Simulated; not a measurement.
**The PbSe/KCl superlattice along [001]: levels across the interface**

Aim: core levels and layer-resolved states across the PbSe/KCl superlattice along [001]. Spin–orbit coupling is left out of the bands throughout.

Calculated with an electronic-structure code; DFT, LDA, plane-wave PAW, default files, scalar-relativistic.

## Step 1: The starting structure

The cell holds 16 atoms: 4 Pb, 4 Se, 4 K and 4 Cl. Cell: a = 4.389 Å, b = 4.389 Å, c = 24.313 Å, α = 90.0°, β = 90.0°, γ = 90.0°. It derives from PbSe and KCl. How the cell was made: superlattice; lower half PbSe; upper half KCl; 4 atomic planes a side; in-plane lattice 6.2071 Å as the cubic edge. The structure's axis is c.

## Step 2: Bands by layer

The main run: states along the in-plane path, weighed by the side they lie on, with the projected DOS and the planar potential.

Input file input.yaml:

```yaml
crystal:
  lattice:
    - [4.3890966436, 0.0, 0.0]
    - [0.0, 4.3890966436, 0.0]
    - [0.0, 0.0, 24.3131992359]
  atoms:
    - { symbol: Pb, position: [0.0, 0.0, -0.0008192189] }
    - { symbol: Se, position: [0.5, 0.5, -0.0016728399] }
    - { symbol: Pb, position: [0.5, 0.5, 0.1175573934] }
    - { symbol: Se, position: [0.0, 0.0, 0.1179315893] }
    - { symbol: Pb, position: [0.0, 0.0, 0.2464528822] }
    - { symbol: Se, position: [0.5, 0.5, 0.2459878331] }
    - { symbol: Pb, position: [0.5, 0.5, 0.364823207] }
    - { symbol: Se, position: [0.0, 0.0, 0.3656057852] }
    - { symbol: K, position: [0.0, 0.0, 0.4958546272] }
    - { symbol: Cl, position: [0.5, 0.5, 0.4944742956] }
    - { symbol: K, position: [0.5, 0.5, 0.6195357122] }
    - { symbol: Cl, position: [0.0, 0.0, 0.6200533215] }
    - { symbol: K, position: [0.0, 0.0, 0.744461363] }
    - { symbol: Cl, position: [0.5, 0.5, 0.743805381] }
    - { symbol: K, position: [0.5, 0.5, 0.8681846094] }
    - { symbol: Cl, position: [0.0, 0.0, 0.8692772888] }
kpoints:
  mp_grid: { grid: [6, 6, 1] }
scf:
  occupations: { method: fermi_dirac, width: 0.02 }
  n_extra_bands: 24
hamiltonian:
  xc: lda
  pseudopotentials: { kind: paw }
output:
  forces: true
  stress: true
  write_potential: true
  volumetric_format: []
  dos:
    projected: true
    de: 0.05
    e_range: [-30, 12]
    nscf_kmesh: { grid: [8, 8, 2] }
    method: { smearing: { sigma: 0.1, scheme: gaussian } }
  eigenstates:
    kpoints:
      - [0.5, 0.5, 0.0]
      - [0.46428571, 0.46428571, 0.0]
      - [0.42857143, 0.42857143, 0.0]
      - [0.39285714, 0.39285714, 0.0]
      - [0.35714286, 0.35714286, 0.0]
      - [0.32142857, 0.32142857, 0.0]
      # [... 26 more points ...]
      - [0.5, 0.4, 0.0]
      - [0.5, 0.45, 0.0]
    e_range: [-8.0, 6.0]
    unfold:
      supercell_matrix: [[1, 0, 0], [0, 1, 0], [0, 0, 1]]
      layers: { axis: 3, edges: [0.06223, 0.18223, 0.5567, 0.6767] }
```

Started as:

```sh
$ dft run input.yaml --threads 3 --pin off --max-ram 8192MiB --backend cpu --events-out ev --progress --plain --runs-dir out
```

Numbers of over 12 decimals in the logs are rounded to 6 here.

The program printed:

```text
scf.n_extra_bands = 24 over 92 filled bands (N_el = 184.0): the run solves 116 bands
Engine: dft, x86_64-unknown-linux-gnu
Pseudopotentials: kind: paw
Pseudopotential: Pb, paw, valence charge 14, recommended cutoff 420 eV (normal), Pb.paw
Pseudopotential: Se, paw, valence charge 16, recommended cutoff 420 eV (normal), Se.paw
Pseudopotential: K, paw, valence charge 9, recommended cutoff 420 eV (normal), K.paw
Pseudopotential: Cl, paw, valence charge 7, recommended cutoff 420 eV (normal), Cl.paw
Functional definition: SPW92
  exchange = slater_x
  correlation = pw_c
Crystal: 16 atoms, lattice volume = 468.374 Å³
Basis set: ecut = 420 eV, 9217 PW (Γ)
Bands: 116, of which v1, the nominal top of the filled ones, is band 92 counted from 1 (91 counted from 0)
Symmetry: 8 space group operations
Space group: P4mm (ITA 99), of the structure as read, at distance tolerance 7.8e-5 Å
k-points: 10 of 36
Non-local potential: Pb, projectors of the file, l = 0: 2, l = 1: 2, l = 2: 2, l = 3: 2
Non-local potential: Se, projectors of the file, l = 0: 2, l = 1: 2, l = 2: 3, l = 3: 1
Non-local potential: K, projectors of the file, l = 0: 3, l = 1: 2, l = 2: 2
Non-local potential: Cl, projectors of the file, l = 0: 2, l = 1: 2, l = 2: 2
PAW form: soft (Blöchl's): semilocal exchange-correlation on the pseudo side does not see the compensation charge
PAW frozen core: Pb, regenerated for the run's functional, and the local potential with it (the file was generated under x = pbe(κ = 0.804, μ = 0.219515), c = pbe(β = 0.066725))
PAW frozen core: Se, regenerated for the run's functional, and the local potential with it (the file was generated under x = pbe(κ = 0.804, μ = 0.219515), c = pbe(β = 0.066725))
PAW frozen core: K, regenerated for the run's functional, and the local potential with it (the file was generated under x = pbe(κ = 0.804, μ = 0.219515), c = pbe(β = 0.066725))
PAW frozen core: Cl, regenerated for the run's functional, and the local potential with it (the file was generated under x = pbe(κ = 0.804, μ = 0.219515), c = pbe(β = 0.066725))
PAW one-centre angular grid: Pb, 590 points (default); XC on 64 Gauss nodes
PAW one-centre angular grid: Se, 590 points (default); XC on 64 Gauss nodes
PAW one-centre angular grid: K, 110 points (default); XC on 64 Gauss nodes
PAW one-centre angular grid: Cl, 110 points (default); XC on 64 Gauss nodes
Initial density: superposition of atomic densities (neutral atoms: chi_scale 0, normalization atom), corrected by the library's trained network
Initial wavefunctions: pseudopotential atomic-orbital guess
Functional: x = slater, c = lda
SCF iter   1: F=—  HF=-78123.364075 eV  |F-HF|=—  |Δ(HF+E_count)|=         —  Δρ=5.79e-3  dr2=2.26e-1  ethr=1.77e-3  ⟨swp⟩=6.8  Hψ=5130  notcnv=0  defer=70
preconditioner: auto → Resta (q_TF=auto, 2.335 Å⁻¹)  ε∞=2.9  [insulator: Δε(μ)=1.007 eV  Ē_g=14.470 eV  σ=0.020 eV  W_gap=1.00  n_scr=114 (ndim 8)  ℏωp=20.0 eV  f_vac=0.081  D(μ)=0.00/eV (n_scr^D=0)  ε∞_Penn≈2.9]
SCF iter   2: F=—  HF=-78123.305460 eV  |F-HF|=—  |Δ(HF+E_count)|=   5.86e-2  Δρ=2.84e-3  dr2=3.86e-2  ethr=1.23e-4  ⟨swp⟩=2.1  Hψ=1619  notcnv=0  defer=171
SCF iter   3: F=—  HF=-78123.295783 eV  |F-HF|=—  |Δ(HF+E_count)|=   9.68e-3  Δρ=9.65e-4  dr2=1.91e-2  ethr=2.10e-5  ⟨swp⟩=2.8  Hψ=1307  notcnv=0  defer=171
SCF iter   4: F=—  HF=-78123.293207 eV  |F-HF|=—  |Δ(HF+E_count)|=   2.58e-3  Δρ=4.14e-4  dr2=2.11e-3  ethr=1.04e-5  ⟨swp⟩=2.2  Hψ=1161  notcnv=0  defer=171
SCF iter   5: F=—  HF=-78123.292851 eV  |F-HF|=—  |Δ(HF+E_count)|=   3.55e-4  Δρ=1.23e-4  dr2=1.12e-4  ethr=1.15e-6  ⟨swp⟩=1.5  Hψ=1337  notcnv=0  defer=171
SCF iter   6: F=—  HF=-78123.292844 eV  |F-HF|=—  |Δ(HF+E_count)|=   7.64e-6  Δρ=4.90e-5  dr2=1.69e-5  ethr=6.07e-8  ⟨swp⟩=2.0  Hψ=1901  notcnv=0  defer=171
SCF iter   7: F=—  HF=-78123.292972 eV  |F-HF|=—  |Δ(HF+E_count)|=   1.28e-4  Δρ=1.24e-5  dr2=1.31e-6  ethr=9.20e-9  ⟨swp⟩=2.0  Hψ=1921  notcnv=0  defer=171
SCF iter   8: F=—  HF=-78123.292972 eV  |F-HF|=—  |Δ(HF+E_count)|=   2.26e-7  Δρ=4.61e-6  dr2=4.82e-7  ethr=7.10e-10  ⟨swp⟩=2.0  Hψ=1801  notcnv=0  defer=171
SCF iter   9: F=—  HF=-78123.292972 eV  |F-HF|=—  |Δ(HF+E_count)|=   1.87e-8  Δρ=2.35e-6  dr2=1.56e-7  ethr=2.62e-10  ⟨swp⟩=2.0  Hψ=1208  notcnv=0  defer=171
SCF iter  10: F=-78123.292972 eV  HF=-78123.292972 eV  |F-HF|=2.37e-9  |Δ(HF+E_count)|=   1.19e-8  Δρ=8.99e-7  dr2=7.51e-9  ethr=5.43e-11  ⟨swp⟩=18.1  Hψ=9135  notcnv=0
SCF 1 converged in 10 iterations: F = -78123.292972 eV  dr2 = 7.51e-9
  greatest PAW one-centre occupation: 1.000 electrons in one spin orbital (limit 2), on the Se atom at site 3 (counted from 0), in its partial waves of l = 2
NSCF: frozen V_eff on 30 k-points
NSCF: frozen V_eff on 34 k-points
SCF converged after 10 iterations
Free energy (F): -78123.292972 eV
Harris-Foulkes:  -78123.292972 eV  (|F-HF|=2.37e-9)
Internal energy: -78123.292972 eV  (E = F + TS)
E sigma→0 (E₀):  -78123.292972 eV
Fermi energy:    6.206155 eV
--- Per-component energies (eV) ---
  E_band       = -2410.542882
  E_kinetic    = 3288.892597
  E_local      = -34247.987057  (includes V_loc(G=0)·N_el)
  E_nonlocal   = -758.711689
  E_hartree    = 15986.017370
  E_xc         = -2249.999664
  E_vxc        = -2072.010942  (∫ρ·V_xc dr)
  E_paw        = -53181.363960  (= ΣΔE_a)
  E_vpaw       = -592.756216  (= ΣTr[D̂ρ^β])
  E_aug_tail   = -0.001748  (compensation charges beyond the density's cutoff)
  E_ewald      = -6970.489383
  E_core_change = 10.350561  (= ΣΔE_core)
  E_smearing   = -0.000000  (= −TS)
  E_closure    = 0.000000  (closes the sum)
  Σ components = -78123.292972   (vs F -78123.292972, Δ=0.00e0)
--- Forces (eV/Å), atoms counted from 1 ---
  atom   1  Pb     0.00000000     0.00000000     0.00255559
  atom   2  Se    -0.00000000     0.00000000     0.00806349
  atom   3  Pb     0.00000000     0.00000000    -0.00970063
  atom   4  Se     0.00000000     0.00000000     0.00082031
  atom   5  Pb     0.00000000     0.00000000     0.00239018
  atom   6  Se     0.00000000     0.00000000     0.00484259
  atom   7  Pb     0.00000000     0.00000000    -0.00947178
  atom   8  Se     0.00000000     0.00000000     0.00023759
  atom   9  K     -0.00000000     0.00000000    -0.00122864
  atom  10  Cl     0.00000000     0.00000000     0.00705962
  atom  11  K      0.00000000     0.00000000    -0.00180312
  atom  12  Cl    -0.00000000     0.00000000     0.00100890
  atom  13  K      0.00000000     0.00000000    -0.00386674
  atom  14  Cl     0.00000000     0.00000000     0.00380899
  atom  15  K     -0.00000000     0.00000000    -0.00761395
  atom  16  Cl     0.00000000     0.00000000     0.00283794
  max |Σ_I F_I| component: 5.97e-5 eV/Å
--- Stress (GPa, compression-positive) ---
       -2.416151       0.000000      -0.000000
        0.000000      -2.416151       0.000000
       -0.000000       0.000000       0.002961
  P = ⅓ Tr σ = -1.6098 GPa (-16.098 kbar)
--- Band table (eV; the first three rows and the last of 10) ---
  k-point 0: bands = [... 88 lower, 4.2916, 4.2916, 4.7044, 5.1447, 7.9041, 8.8066, 8.8768, 9.4223, ... 20 higher]
  k-point 1: bands = [... 88 lower, 4.4513, 4.6363, 4.7042, 5.2136, 7.8124, 8.7627, 9.1002, 9.1364, ... 20 higher]
  k-point 2: bands = [... 88 lower, 4.7571, 5.1499, 5.3483, 5.5102, 7.3112, 7.3427, 7.6437, 8.2593, ... 20 higher]
  k-point 9: bands = [... 88 lower, 3.5794, 3.5808, 4.8446, 4.8482, 8.7851, 8.7860, 9.5162, 9.5162, ... 20 higher]
```

Elapsed: 2.6 min, on 3 threads of Intel Xeon at 2.80GHz (Skylake/Cascade Lake), shared host; peak memory 1.9 GiB.

Reading the cycles: dr2 is the Hartree energy of the density residual (eV), the measure of convergence; HF is the Harris–Foulkes estimate of the energy, which meets the free energy F at convergence.

Numbers from this step:

* free energy: -78123.2930 eV
* Fermi energy: 6.206 eV
* symmetry operations: 8
* pressure: -1.610 GPa
* gap on the k-mesh: 1.021 eV
* zero of energy: valence-band maximum
* share of occupied states in no projected shell: 0.0032 of the occupied states in the window

A(k,E), total over k along the path and E. Zero: valence-band maximum.

Ten even steps from '0' (0.0 eV⁻¹) to '9' (16.9 eV⁻¹), each cell a mean:
```
44322221112333233333221111122222344
44543344333334544333222222222234544
33344444554456664432222111122554333
33343222223543335532101111124244333
11001111113221112344320000031300011
11111211011101110012322112422011111
00000112212000000001123332021100000
00000001110000000000121111210000000
00000000000000000000001211000000000
00000000000000000000000000000000000
00000001121000000000122223200000000
11111122221211111122222321132111111
00001112113223333323333334322100000
22222232222333333333221111232332222
66666666667899999876555555567666666
77777666654322222334444444456777777
22222211111111011111111111110013322
11100000000000000000000000000000011
00000000000000000000000000000000000
00000000000000000000000000000000000
00000000000000000000000000000000000
10000000001111111110000000000000001
```
Columns: k along the path (Å⁻¹) from 0 to 2.44; rows upwards: E (eV) from -7.19 to 6.21.

A(k,E), PbSe middle over k along the path and E. Zero: valence-band maximum.

Ten even steps from '_' (0.00 eV⁻¹) to '@' (2.00 eV⁻¹), each cell a mean:
```
++++------....______..====----::::::--::______________..........==++++
****##++--==----::::::::--********++--::..________________..++####****
++++**##**++******++++++##@@@@@@====::........__________..****##**++++
------++==--::::::::==##**++====@@%%++==..__..--------==%%==##++------
..______----::..::::==----......::==******==..______..**--**..______..
::::::::::==--::..--::--__......__..--==**====----==##--==..::::::::::
________....----==::--................--::++##**##++..----::__________
____________..::----__________________..--==::------++--______________
____________________________________________--==--==..________________
______________________________________________....____________________
____________..------::..____________....----====++**++________________
::::::::::------++==--==------------========++++==::::**--::::::::::::
________::::::==--==##++++++++******++++##########@@++--==--__________
------==--==**--------++==------====****++==::......++##==++**==------
========++++--::::::::--++******++==::..........::::::==##----==++====
==----====::::::----::....__..____________..............::**++------==
----==------::::..........................__________________--++++----
====::..________________________________________________________::====
______________________________________________________________________
______________________________________________________________________
______________________..::::::::::..__________________________________
::::..________....::::....::::::....::....______________________..::::
```
Columns: k along the path (Å⁻¹) from 0 to 2.44; rows upwards: E (eV) from -7.19 to 6.21.

A(k,E), KCl middle over k along the path and E. Zero: valence-band maximum.

Ten even steps from '_' (0.01 eV⁻¹) to '@' (3.09 eV⁻¹), each cell a mean:
```
::::::....::..______::::--::__::------::::::::::::::::....::::::::::::
......::::::--==--::::::::::::::::::::::::----------==----::..........
____....::----::--==::::::::::::::::..::::::--::::::::------::....____
::::::::..............::::......::::::....__________________::::::::::
..__________________..................______________________________..
__________________________......______________________________________
______________________________________________________________________
______________________________________________________________________
______________________________________________________________________
______________________________________________________________________
______________________________________________________________________
______________________________________________________________________
______________________________________________________________________
__________________________......______________________________________
####************####%%@@@@@@@@@@@@@@%%##################**********####
********####******++====----------====++++++==========++**************
__________________________________________..::::::::::....____________
______________________________________________________________________
______________________________________________________________________
______________________________________________________________________
______________________________________________________________________
______________________________________________________________________
```
Columns: k along the path (Å⁻¹) from 0 to 2.44; rows upwards: E (eV) from -7.19 to 6.21.

Peaks of A(k,E) at the labelled points: for each region the eleven nearest the zero at most, each over 6 % of that point's highest, less those above the energy where the solved bands run out; weight and spread sum the levels within three half widths or 0.3 eV, so near peaks share levels. Peaks of the spectral function, the first 40 of 87 rows:

```tsv
point	weight on	E (eV)	A (1/eV)	weight near the peak	rms spread of levels (eV)
M	total	-4.35	7.157	2	0
M	total	-4.01	7.415	2	0
M	total	-3.13	20.67	10	0.151
M	total	-2.83	21.85	10	0.143
M	total	-2.11	7.265	2	0.001
M	total	-0.85	6.556	2	0.002
M	total	3.09	6.657	2	0
M	total	3.83	7.017	2	0
M	total	4.39	10.48	4	0.055
M	total	4.95	8.707	4	0.103
M	total	5.15	9.468	6	0.166
M	PbSe middle	-4.35	2.223	0.667	0
M	PbSe middle	-4.01	1.301	0.344	0
M	PbSe middle	-3.31	1.091	0.537	0.108
M	PbSe middle	-3.11	1.119	0.783	0.198
M	PbSe middle	-2.81	1.229	0.703	0.167
M	PbSe middle	-2.63	1.22	0.56	0.1
M	PbSe middle	-2.11	1.469	0.437	0.001
M	PbSe middle	-0.85	1.285	0.396	0.001
M	PbSe middle	3.09	1.274	0.39	0
M	PbSe middle	3.83	0.304	0.059	0
M	PbSe middle	4.43	2.013	0.663	0.043
M	KCl middle	-3.13	4.188	2.086	0.143
M	KCl middle	-2.83	5.302	1.91	0.097
M	KCl middle	3.83	1.519	0.468	0
M	KCl middle	4.37	0.756	0.279	0.055
M	KCl middle	5.15	0.696	0.345	0.12
M	KCl middle	5.33	0.68	0.327	0.101
M	KCl middle	6.17	2.248	0.9	0.124
Γ	total	-4.13	3.537	1	0
Γ	total	-3.43	4.565	2	0.114
Γ	total	-3.21	5.268	2	0.114
Γ	total	-2.69	25.12	12	0.103
Γ	total	-1.69	8.389	5	0.189
Γ	total	-1.41	7.762	4	0.146
Γ	total	-0.99	4.073	1	0
Γ	total	-0.55	3.642	1	0
Γ	total	2.21	3.405	1	0
Γ	total	3.15	6.105	2	0.035
Γ	total	4.05	7.004	3	0.101
```

The DOS has structure finer than the step of the table below, so its rows give means over 1 eV, whole bins alone (the curve runs from -29.5 to 5.44 eV). Peaks (eV: height): total -29.2: 34.2, -16.3: 161, -12.9: 75.8, -2.9: 42.8; Cl 3p -2.9: 37.8; K 3p -12.9: 72.4; Se 4p -2.1: 7.57, -1.5: 6.78, -1.0: 6.52, -0.5: 6.04; Pb 6s -7.9: 7.88, -0.5: 1.15.

* holds the states left over by the projection beside any projected weight of its own. The DOS by E, zero at the valence-band maximum; means over each step; 7 of 12 lines; values in states/eV/cell:

```tsv
E (eV)	total	Cl 3p	K 3p	Se 4p	Pb 6s	Se 4s	Pb 6p
-18	0	0	0	0	0	0	0
-17	1.58	3.3e-4	0	0.00414	1.9e-4	0.0144	0.00142
-16	38.4	0.00262	6.0e-4	0.0704	0.00179	0.0870	0.0155
-15	7.12	0.00339	0.628	0.00176	0.00699	0.00105	0.0402
-14	0.879	3.6e-4	0.0516	1.7e-4	0.00126	1.9e-4	0.00656
-13	24.7	0.176	22.5	0.0293	0.178	0.935	0.160
-12	7.23	0.00246	0.584	0.0323	0.260	5.41	0.742
-11	0.108	0	0.00410	1.8e-4	0.00220	0.0919	0.00631
-10	0	0	0	0	0	0	0
-9	8.4e-4	0	0	2.0e-4	6.2e-4	1.2e-5	0
-8	5.51	0.0463	0	0.909	4.26	0.212	0.0471
-7	2.38	0.0248	0	0.267	1.75	0.318	0.0144
-6	0.111	0.00131	0	0.00673	0.0746	0.0275	1.3e-4
-5	0.00475	0	0	0.00248	0	0	0.00220
-4	3.43	1.30	0	1.06	0.0247	0.00951	0.869
-3	25.7	20.1	0	2.82	0.111	0.0554	1.77
-2	9.09	1.14	0	5.70	0.219	0.0696	1.84
-1	7.33	0.191	0	5.60	0.509	0.0452	0.852
0	2.44	0.0283	0	1.80	0.368	0.0177	0.174
1	0.649	0.00653	0	0.0583	0.0141	0.0774	0.468
2	4.50	0.0583	0	0.440	0.0471	0.335	3.40
3	6.34	0.0875	0	0.992	0.0656	0.157	4.40
4	9.38	0.108	0	1.55	0.0498	0.0524	4.18
```

(Continued in part 2 of 2.)

[Logs are printed without paths, hosts, clocks, repeated set-up lines and the standing remarks that a program may print on its own settings, such as how far it seeks lower states.]

[Hosts, paths, dates, database ids (printed as entryN), source tags and the programs' standing remarks are cut or masked in the printed files.]

[Maps of the electrostatic potential energy from the program leave out the sawtooth potential of an applied field or a dipole correction, so their vacuum need not be flat; work functions include it.]
